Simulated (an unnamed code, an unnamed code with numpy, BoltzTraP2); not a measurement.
# CaMoO4 (powellite): Seebeck coefficient, 600 K against p-type doping, fitted and tested on a withheld row

System: CaMoO4 (powellite), 2 Ca, 2 Mo and 8 O in the cell, space group I4_1/a. Cell as run: a = 6.804, b = 6.804, c = 6.804 Å, angles 134.9, 134.9, 65.8°, 12 atoms. From the study “Band extrema and thermoelectric coefficients of CaMoO4 (powellite)”.

Method: DFT PBEsol, scalar-relativistic, plane waves, PAW (unnamed code). Settings shared by all rows: cutoff 420 eV, Gaussian occupations. Semilocal functionals usually give gaps that are too small, and light masses that are too light along with them. Spin–orbit coupling is left out, which can shift and split bands of the heavier elements. The cell is held at the given size, where this functional leaves a pressure of -1.4 GPa; gaps, masses and elastic constants belong to that cell.

Boltzmann transport in rigid bands with a constant relaxation time, without phonon drag. Mean of the diagonal.

The table, with one value held back:

| p-type doping (cm⁻³) | Seebeck coefficient, 600 K (μV/K) |
| --- | --- |
| 1.000e17 | 1017.5 |
| 1.000e18 | 819.1 |
| 3.000e18 | ? |
| 1.000e19 | 620.8 |
| 3.000e19 | 526.3 |
| 1.000e20 | 423.3 |
| 3.000e20 | 330.6 |
| 1.000e21 | 232.9 |

Fit the rows given and predict the Seebeck coefficient, 600 K at p-type doping = 3.000e18 cm⁻³.

**Law.** For a non-degenerate semiconductor the Seebeck coefficient moves by (k/e) ln 10 = 198 μV/K for each decade of carriers, a straight line in log10 n. Only rows with |S| over 200 μV/K (a picked bound, near the onset of degeneracy) and past any maximum of |S| are used. In symbols, S = c0 + c1 log10 n, with Seebeck coefficient, 600 K in μV/K.

**Fit.** Least squares on 7 rows: the means are 19.2791 for log10 n and 567.214 for the value; the sums about the means are Sxx = 11.8636 and Sxy = -2334. So c1 = Sxy/Sxx = -196.736 and c0 = 567.214 − c1 × 19.2791 = 4360.11.

```
p-type doping (cm⁻³)  log10 n  computed      fit  computed − fit
            1.000e17       17    1017.5  1015.60            1.90
            1.000e18       18     819.1   818.86            0.24
            1.000e19       19     620.8   622.13           -1.33
            3.000e19   19.477     526.3   528.28           -1.98
            1.000e20       20     423.3   425.39           -2.09
            3.000e20   20.477     330.6   331.55           -0.95
            1.000e21       21     232.9   228.65            4.25
```

The slope is -197 μV/K a decade, 99 % of the non-degenerate 198.

**Prediction.** At p-type doping = 3.000e18 cm⁻³, log10 n = 18.477, so the law predicts 725.02 μV/K. The computed value is 724.4 μV/K, 0.62 below the prediction (0.1 % of it). The row lies between fitted rows, so this is an interpolation. The miss is smaller than the rms residual of the fit, 2.16.

Wall times in the study that this comes from, which may hold more runs than are used here (unnamed code, PBEsol, CaMoO4, 12 atoms, k-mesh 6×6×6, cutoff 420 eV), all on 4 threads of Intel Xeon at 2.50GHz (Skylake/Cascade Lake), shared host:

| run | dense mesh | wall time |
| --- | --- | --- |
| SCF | – | 9.5 s |
| relaxation of atoms | – | 40 s |
| SCF, dense-mesh levels and bands, from a saved state | 10×10×10 | 42 s |
| SCF and states at listed k-points, from a saved state | – | 27 s |

Each time is that of one step. Some steps read the files of earlier runs, which need not all be listed here.

[Launcher and loader lines and one remark on files are left out of these logs.]

[Logs are printed without paths, hosts, clocks, repeated set-up lines and the standing remarks that a program may print on its own settings, such as how far it seeks lower states.]

[Hosts, paths, dates, database ids (printed as entryN), source tags and the programs' standing remarks are cut or masked in the printed files.]
